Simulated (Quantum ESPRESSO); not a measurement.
# CaCo2P2: magnetism against volume

How does volume change the magnetic state of CaCo2P2?

Main program and level: Quantum ESPRESSO 7.5; PBE; plane waves with GBRV 1.5 PBE potentials, no spin-orbit coupling.

## (1) Starting point

It takes space group I4/mmm (No. 139, tetragonal). The conventional cell has a = 3.846 Å, b = 3.846 Å, c = 9.520 Å, α = 90.00°, β = 90.00°, γ = 90.00°. Nearest to Ca lie 10 P at 3.00 to 3.48 Å and 8 Co at 3.06 Å. Co has 4 P at 2.22 Å and 4 Co at 2.72 Å and 4 Ca at 3.06 Å nearest. Nearest to P lie 4 Co at 2.22 Å and 5 P at 2.56 to 3.50 Å and 5 Ca at 3.00 to 3.48 Å. Farther neighbours are not listed.

The cell comes from Materials Project 2023-11-01, a database of computed structures, and need not be the stable phase.

## (2) Volume 0.92, ferro ++

All lengths scale alike; the factor is that of the volume. Atoms keep their fractional places. Seeded atoms are those given a starting moment.

Input file pw.in:

```
&CONTROL
  calculation = 'scf'
  prefix = 'pwscf'
  outdir = './tmp'
  pseudo_dir = './pseudo'
  disk_io = 'nowf'
  tprnfor = .true.
  tstress = .true.
/
&SYSTEM
  ibrav = 0
  celldm(1) = 8
  nat = 5
  ntyp = 3
  ecutwfc = 40
  ecutrho = 280
  nbnd = 39
  occupations = 'smearing'
  smearing = 'fd'
  degauss = 0.00367493
  nspin = 2
  starting_magnetization(1) = 0
  starting_magnetization(2) = 0.1176
  starting_magnetization(3) = 0
/
&ELECTRONS
  conv_thr = 1d-08
  electron_maxstep = 150
  mixing_beta = 0.3
/
ATOMIC_SPECIES
Ca     40.0780 ca_pbe_v1.uspp.F.UPF
Co     58.9332 co_pbe_v1.2.uspp.F.UPF
P      30.9738 p_pbe_v1.5.uspp.F.UPF
CELL_PARAMETERS alat
  -0.4417367322893    0.4417367322893    1.0935528824243
   0.4417367322893   -0.4417367322893    1.0935528824243
   0.4417367322893    0.4417367322893   -1.0935528824243
ATOMIC_POSITIONS crystal
Ca      0.0000000000    0.0000000000    0.0000000000
Co      0.2500000000    0.7500000000    0.5000000000
Co      0.7500000000    0.2500000000    0.5000000000
P       0.6343299000    0.6343299000    0.0000000000
P       0.3656701000    0.3656701000    0.0000000000
K_POINTS automatic
10 10 10 0 0 0
```

Started as:

```sh
OMP_NUM_THREADS=1 mpirun -n 4 pw.x -nk 4 -in pw.in > pw.out
```

Log:

```text
Program PWSCF v.7.5 starts

     Message from routine setup:
     using ibrav=0 with symmetry is DISCOURAGED, use correct ibrav instead

     K-points division:     npool     =       4
     Subspace diagonalization in iterative solution of the eigenvalue problem:

     bravais-lattice index     =            0
     lattice parameter (alat)  =       8.0000  a.u.
     unit-cell volume          =     437.0154 (a.u.)^3
     number of atoms/cell      =            5
     number of atomic types    =            3
     number of electrons       =        54.00
     number of Kohn-Sham states=           39
     kinetic-energy cutoff     =      40.0000  Ry
     charge density cutoff     =     280.0000  Ry
     scf convergence threshold =      1.0E-08
     mixing beta               =       0.3000
     number of iterations used =            8  plain     mixing
     Exchange-correlation=  SLA  PW   PBX  PBC
                           (   1   4   3   4   0   0   0)

     celldm(1)=   8.000000  celldm(2)=   0.000000  celldm(3)=   0.000000
     celldm(4)=   0.000000  celldm(5)=   0.000000  celldm(6)=   0.000000

     crystal axes: (cart. coord. in units of alat)
               a(1) = (  -0.441737   0.441737   1.093553 )
               a(2) = (   0.441737  -0.441737   1.093553 )
               a(3) = (   0.441737   0.441737  -1.093553 )

     reciprocal axes: (cart. coord. in units 2 pi/alat)
               b(1) = ( -0.000000  1.131896  0.457225 )
               b(2) = (  1.131896 -0.000000  0.457225 )
               b(3) = (  1.131896  1.131896  0.000000 )

     PseudoPot. # 1 for Ca read from file:
     ca_pbe_v1.uspp.F.UPF
     Pseudo is Ultrasoft + core correction, Zval = 10.0

     PseudoPot. # 2 for Co read from file:
     co_pbe_v1.2.uspp.F.UPF
     Pseudo is Ultrasoft + core correction, Zval = 17.0

     PseudoPot. # 3 for P  read from file:
     p_pbe_v1.5.uspp.F.UPF
     Pseudo is Ultrasoft + core correction, Zval =  5.0

     atomic species   valence    mass     pseudopotential
     Ca               10.00    40.07800     Ca( 1.00)
     Co               17.00    58.93320     Co( 1.00)
     P                 5.00    30.97380     P ( 1.00)

     Starting magnetic structure
     atomic species   magnetization
     Ca              0.000
     Co              0.118
     P               0.000

     16 Sym. Ops., with inversion, found

   Cartesian axes

     site n.     atom                  positions (alat units)
         1        Ca     tau(   1) = (   0.0000000   0.0000000   0.0000000  )
         2        Co     tau(   2) = (   0.4417367   0.0000000   0.5467764  )
         3        Co     tau(   3) = (   0.0000000   0.4417367   0.5467764  )
         4        P      tau(   4) = (  -0.0000000  -0.0000000   1.3873466  )
         5        P      tau(   5) = (  -0.0000000  -0.0000000   0.7997592  )

     number of k points=   102  Fermi-Dirac smearing, width (Ry)=  0.0037

     Number of k-points >= 100: set verbosity='high' to print them.

     Dense  grid:    34567 G-vectors     FFT dimensions: (  54,  54,  54)

     Smooth grid:    14959 G-vectors     FFT dimensions: (  45,  45,  45)

     Check: negative core charge=   -0.000023
     Generating pointlists ...
     new r_m :   0.2848 (alat units)  2.2781 (a.u.) for type    1
     new r_m :   0.2100 (alat units)  1.6799 (a.u.) for type    2
     new r_m :   0.2100 (alat units)  1.6799 (a.u.) for type    3

     Initial potential from superposition of free atoms

     starting charge      51.9942, renormalised to      54.0000
     Starting wfcs are   44 randomized atomic wfcs

     Self-consistent Calculation

     iteration #  1     ecut=    40.00 Ry     beta= 0.30
     Davidson diagonalization with overlap
     ethr =  1.00E-02,  avg # of iterations =  4.9

     total energy              =    -695.39680377 Ry
     estimated scf accuracy    <      21.25195755 Ry

     total magnetization       =     1.84 Bohr mag/cell
     absolute magnetization    =     2.19 Bohr mag/cell

     iteration #  2     ecut=    40.00 Ry     beta= 0.30
     Davidson diagonalization with overlap
     ethr =  1.00E-02,  avg # of iterations =  3.0

     total energy              =    -701.85099595 Ry
     estimated scf accuracy    <      25.93690267 Ry

     total magnetization       =     0.16 Bohr mag/cell
     absolute magnetization    =     0.23 Bohr mag/cell

     [... further iterations left out ...]

     iteration # 15     ecut=    40.00 Ry     beta= 0.30
     Davidson diagonalization with overlap
     ethr =  6.30E-11,  avg # of iterations =  2.8

     total energy              =    -703.22335404 Ry
     estimated scf accuracy    <       0.00000001 Ry

     total magnetization       =     1.10 Bohr mag/cell
     absolute magnetization    =     1.21 Bohr mag/cell

     iteration # 16     ecut=    40.00 Ry     beta= 0.30
     Davidson diagonalization with overlap
     ethr =  2.09E-11,  avg # of iterations =  2.5

     Magnetic moment per site  (integrated on atomic sphere of radius R)
     atom   1 (R=0.285)  charge=  8.5283  magn=  0.0101
     atom   2 (R=0.210)  charge= 14.9982  magn=  0.5290
     atom   3 (R=0.210)  charge= 14.9982  magn=  0.5290
     atom   4 (R=0.210)  charge=  2.4126  magn=  0.0059
     atom   5 (R=0.210)  charge=  2.4126  magn=  0.0059

     End of self-consistent calculation

     Number of k-points >= 100: set verbosity='high' to print the bands.

     the Fermi energy is    15.0680 ev

!    total energy              =    -703.22335404 Ry
     estimated scf accuracy    <          8.1E-10 Ry
     smearing contrib. (-TS)   =      -0.00150667 Ry
     internal energy E=F+TS    =    -703.22184737 Ry

     The total energy is F=E-TS. E is the sum of the following terms:
     one-electron contribution =    -478.60387360 Ry
     hartree contribution      =     269.14356755 Ry
     xc contribution           =     -89.90774885 Ry
     ewald contribution        =    -403.85379248 Ry

     total magnetization       =     1.10 Bohr mag/cell
     absolute magnetization    =     1.21 Bohr mag/cell

     convergence has been achieved in  16 iterations

     Forces acting on atoms (cartesian axes, Ry/au):

     atom    1 type  1   force =     0.00000000    0.00000000    0.00000000
     atom    2 type  2   force =    -0.00000000   -0.00000000   -0.00000000
     atom    3 type  2   force =     0.00000000   -0.00000000    0.00000000
     atom    4 type  3   force =     0.00000000    0.00000000   -0.05604018
     atom    5 type  3   force =     0.00000000    0.00000000    0.05604018

     Total force =     0.079253     Total SCF correction =     0.000025

     Computing stress (Cartesian axis) and pressure

          total   stress  (Ry/bohr**3)                   (kbar)     P=      168.38
   0.00117513  -0.00000000  -0.00000000          172.87       -0.00       -0.00
  -0.00000000   0.00117513  -0.00000000           -0.00      172.87       -0.00
  -0.00000000  -0.00000000   0.00108355           -0.00       -0.00      159.40

=------------------------------------------------------------------------------=
   JOB DONE.
=------------------------------------------------------------------------------=
```

Wall time 14 min (4 MPI ranks of Intel Xeon at 2.50GHz (Skylake/Cascade Lake), shared host); peak memory 0.7 GiB; 42 min of CPU time.

Spin moment in the atom's sphere by atom:

```csv
atom,spin moment in the atom's sphere (μB)
Ca1,0.010
Co2,0.529
Co3,0.529
P4,0.006
P5,0.006
```

Read from the output:

| Quantity | Value |
| --- | --- |
| smearing term TS | 0.02050 eV |
| pressure | 16.84 GPa |
| magnetization | 1.098 μB |
| absolute magnetization | 1.205 μB |
| final state | ferromagnetic |

## (3) Volume 0.92, antiferro +-

pw.in: that of step 2 with these lines changed.

```diff
@@ -13,6 +13,6 @@
   nat = 5
-  ntyp = 3
+  ntyp = 4
   ecutwfc = 40
   ecutrho = 280
-  nbnd = 39
+  nbnd = 37
   occupations = 'smearing'
@@ -23,3 +23,4 @@
   starting_magnetization(2) = 0.1176
-  starting_magnetization(3) = 0
+  starting_magnetization(3) = -0.1176
+  starting_magnetization(4) = 0
 /
@@ -32,3 +33,4 @@
 Ca     40.0780 ca_pbe_v1.uspp.F.UPF
-Co     58.9332 co_pbe_v1.2.uspp.F.UPF
+Co1    58.9332 co_pbe_v1.2.uspp.F.UPF
+Co2    58.9332 co_pbe_v1.2.uspp.F.UPF
 P      30.9738 p_pbe_v1.5.uspp.F.UPF
@@ -40,4 +42,4 @@
 Ca      0.0000000000    0.0000000000    0.0000000000
-Co      0.2500000000    0.7500000000    0.5000000000
-Co      0.7500000000    0.2500000000    0.5000000000
+Co1     0.2500000000    0.7500000000    0.5000000000
+Co2     0.7500000000    0.2500000000    0.5000000000
 P       0.6343299000    0.6343299000    0.0000000000
```

Log:

```text
     [... lines left out ...]
Program PWSCF v.7.5 starts
     [... lines left out ...]
     number of atoms/cell      =            5
     [... lines left out ...]
     number of electrons       =        54.00
     number of Kohn-Sham states=           37
     kinetic-energy cutoff     =      40.0000  Ry
     charge density cutoff     =     280.0000  Ry
     scf convergence threshold =      1.0E-08
     [... lines left out ...]
      8 Sym. Ops. (no inversion) found
     [... lines left out ...]
     number of k points=   102  Fermi-Dirac smearing, width (Ry)=  0.0037
     [... lines left out ...]
     iteration # 24     ecut=    40.00 Ry     beta= 0.30
     [... lines left out ...]
     Magnetic moment per site  (integrated on atomic sphere of radius R)
     atom   1 (R=0.285)  charge=  8.5262  magn=  0.0000
     atom   2 (R=0.210)  charge= 15.0020  magn=  0.0002
     atom   3 (R=0.210)  charge= 15.0019  magn=  0.0001
     atom   4 (R=0.210)  charge=  2.4103  magn=  0.0000
     atom   5 (R=0.210)  charge=  2.4103  magn=  0.0000
     [... lines left out ...]
     the Fermi energy is    15.0915 ev
!    total energy              =    -703.22001448 Ry
     estimated scf accuracy    <          6.9E-09 Ry
     smearing contrib. (-TS)   =      -0.00333355 Ry
     [... lines left out ...]
     total magnetization       =     0.00 Bohr mag/cell
     absolute magnetization    =     0.00 Bohr mag/cell
     convergence has been achieved in  24 iterations
     [... lines left out ...]
     Total force =     0.082212     Total SCF correction =     0.000028
     [... lines left out ...]
          total   stress  (Ry/bohr**3)                   (kbar)     P=      162.51
     [... lines left out ...]
```

Elapsed: 15 min, on 4 MPI ranks; peak memory 0.7 GiB; 52 min of CPU time.

Spin moment in the atom's sphere by atom:

```csv
atom,spin moment in the atom's sphere (μB)
Ca1,0.0000
Co2,0.0002
Co3,0.0001
P4,0.0000
P5,0.0000
```

Read from the output:

* smearing term TS: 0.04536 eV
* pressure: 16.25 GPa
* magnetization: 0 μB
* absolute magnetization: 0 μB
* final state: non-magnetic

## (4) Volume 0.92, no spin polarisation

pw.in: that of step 3 with these lines changed.

```diff
@@ -13,3 +13,3 @@
   nat = 5
-  ntyp = 4
+  ntyp = 3
   ecutwfc = 40
@@ -20,7 +20,2 @@
   degauss = 0.00367493
-  nspin = 2
-  starting_magnetization(1) = 0
-  starting_magnetization(2) = 0.1176
-  starting_magnetization(3) = -0.1176
-  starting_magnetization(4) = 0
 /
@@ -33,4 +28,3 @@
 Ca     40.0780 ca_pbe_v1.uspp.F.UPF
-Co1    58.9332 co_pbe_v1.2.uspp.F.UPF
-Co2    58.9332 co_pbe_v1.2.uspp.F.UPF
+Co     58.9332 co_pbe_v1.2.uspp.F.UPF
 P      30.9738 p_pbe_v1.5.uspp.F.UPF
@@ -42,4 +36,4 @@
 Ca      0.0000000000    0.0000000000    0.0000000000
-Co1     0.2500000000    0.7500000000    0.5000000000
-Co2     0.7500000000    0.2500000000    0.5000000000
+Co      0.2500000000    0.7500000000    0.5000000000
+Co      0.7500000000    0.2500000000    0.5000000000
 P       0.6343299000    0.6343299000    0.0000000000
```

Log:

```text
     [... lines left out ...]
Program PWSCF v.7.5 starts
     [... lines left out ...]
     number of atoms/cell      =            5
     [... lines left out ...]
     number of electrons       =        54.00
     number of Kohn-Sham states=           37
     kinetic-energy cutoff     =      40.0000  Ry
     charge density cutoff     =     280.0000  Ry
     scf convergence threshold =      1.0E-08
     [... lines left out ...]
     16 Sym. Ops., with inversion, found
     [... lines left out ...]
     number of k points=   102  Fermi-Dirac smearing, width (Ry)=  0.0037
     [... lines left out ...]
     iteration # 19     ecut=    40.00 Ry     beta= 0.30
     [... lines left out ...]
     the Fermi energy is    15.0915 ev
!    total energy              =    -703.22001981 Ry
     estimated scf accuracy    <          1.5E-09 Ry
     smearing contrib. (-TS)   =      -0.00333356 Ry
     [... lines left out ...]
     convergence has been achieved in  19 iterations
     [... lines left out ...]
     Total force =     0.082214     Total SCF correction =     0.000029
     [... lines left out ...]
          total   stress  (Ry/bohr**3)                   (kbar)     P=      162.51
     [... lines left out ...]
```

Run time: 5.5 min. Hardware: 4 MPI ranks; peak memory 0.51 GiB; 20 min of CPU time.

This step gave:

```
smearing term TS : 0.04536 eV
pressure         : 16.25 GPa
final state      : non-magnetic (no spin polarisation)
```

## (5) Volume 1.08, ferro ++

pw.in: that of step 4 with these lines changed.

```diff
@@ -16,3 +16,3 @@
   ecutrho = 280
-  nbnd = 37
+  nbnd = 39
   occupations = 'smearing'
@@ -20,2 +20,6 @@
   degauss = 0.00367493
+  nspin = 2
+  starting_magnetization(1) = 0
+  starting_magnetization(2) = 0.1176
+  starting_magnetization(3) = 0
 /
@@ -31,5 +35,5 @@
 CELL_PARAMETERS alat
-  -0.4417367322893    0.4417367322893    1.0935528824243
-   0.4417367322893   -0.4417367322893    1.0935528824243
-   0.4417367322893    0.4417367322893   -1.0935528824243
+  -0.4659888125057    0.4659888125057    1.1535907517886
+   0.4659888125057   -0.4659888125057    1.1535907517886
+   0.4659888125057    0.4659888125057   -1.1535907517886
 ATOMIC_POSITIONS crystal
```

Log:

```text
     [... lines left out ...]
Program PWSCF v.7.5 starts
     [... lines left out ...]
     number of atoms/cell      =            5
     [... lines left out ...]
     number of electrons       =        54.00
     number of Kohn-Sham states=           39
     kinetic-energy cutoff     =      40.0000  Ry
     charge density cutoff     =     280.0000  Ry
     scf convergence threshold =      1.0E-08
     [... lines left out ...]
     16 Sym. Ops., with inversion, found
     [... lines left out ...]
     number of k points=   102  Fermi-Dirac smearing, width (Ry)=  0.0037
     [... lines left out ...]
     iteration # 17     ecut=    40.00 Ry     beta= 0.30
     [... lines left out ...]
     Magnetic moment per site  (integrated on atomic sphere of radius R)
     atom   1 (R=0.300)  charge=  8.5281  magn=  0.0052
     atom   2 (R=0.222)  charge= 15.1742  magn=  0.6756
     atom   3 (R=0.222)  charge= 15.1742  magn=  0.6756
     atom   4 (R=0.222)  charge=  2.6212  magn=  0.0023
     atom   5 (R=0.222)  charge=  2.6212  magn=  0.0023
     [... lines left out ...]
     the Fermi energy is    12.4250 ev
!    total energy              =    -703.24008874 Ry
     estimated scf accuracy    <          4.6E-09 Ry
     smearing contrib. (-TS)   =      -0.00160371 Ry
     [... lines left out ...]
     total magnetization       =     1.35 Bohr mag/cell
     absolute magnetization    =     1.52 Bohr mag/cell
     convergence has been achieved in  17 iterations
     [... lines left out ...]
     Total force =     0.015147     Total SCF correction =     0.000037
     [... lines left out ...]
          total   stress  (Ry/bohr**3)                   (kbar)     P=      -69.02
     [... lines left out ...]
```

It took 8 min on 4 MPI ranks; peak memory 0.83 GiB; 32 min of CPU time.

Read from the output:

```
smearing term TS       : 0.02182 eV
pressure               : -6.902 GPa
magnetization          : 1.353 μB
absolute magnetization : 1.523 μB
final state            : ferromagnetic
largest moment         : 0.6756 μB
```

## (6) Trends

The runs not shown differ from these in the moved quantity alone.

States, by row:

```csv
volume,ferro ++,antiferro +-,no spin polarisation
0.92,ferromagnetic,non-magnetic,non-magnetic
0.96,ferromagnetic,non-magnetic,non-magnetic
1,ferromagnetic,non-magnetic,non-magnetic
1.04,ferromagnetic,non-magnetic,non-magnetic
1.08,ferromagnetic,non-magnetic,non-magnetic
```

The largest site moment by volume:

```csv
volume (factor),ferro ++ (μB),antiferro +- (μB)
0.9200,0.529,2.1e-4
0.9600,0.566,1.9e-4
1.0000,0.602,4.5e-4
1.0400,0.639,5.3e-4
1.0800,0.676,2.1e-4
```

Table of energy less that of the parallel start by volume; values in meV a seeded atom:

```csv
volume (factor),antiferro +-,no spin polarisation
0.9200,22.7,22.7
0.9600,28.2,28.2
1.0000,33.9,33.8
1.0400,39.6,39.6
1.0800,45.4,45.4
```

Table of energy over the lowest by volume; values in meV an atom:

```csv
volume (factor),ferro ++,antiferro +-,no spin polarisation
0.9200,63.9,73.0,73.0
0.9600,19.3,30.6,30.6
1.0000,0,13.5,13.5
1.0400,1.06,16.9,16.9
1.0800,18.4,36.6,36.5
```

## (7) Summary of results

```
moment, parallel start       : 0.529 to 0.676 μB
states met from these starts : ferromagnetic and non-magnetic
```

**Reading.** The moment of the parallel start goes from 0.529 μB at 0.92 to 0.676 μB at 1.08. The net moment of the cell goes from 1.10 to 1.35 μB. The radius of the spheres follows the nearest distance, so part of the change of the site moments is the spheres'. Some or all runs of the second start lost their moments or typed signs, and their energies are those of the state reached. The largest moment of the start antiferro +- lies between 1.9e-4 and 5.3e-4 μB. The start antiferro +- lies over the parallel one at every finished point, by 22.7 to 45.4 meV a seeded atom.

[Logs and program files are shortened in this print: banners, set-up blocks, solver, clock and traceback lines can be left out without a mark of their own.]

[Logs are printed without paths, hosts, clocks, repeated set-up lines and the standing remarks that a program may print on its own settings, such as how far it seeks lower states.]

[Hosts, paths, dates, database ids (printed as entryN), source tags and the programs' standing remarks are cut or masked in the printed files.]

[Where a cell is said to come from a database of computed structures, the database is the Materials Project.]
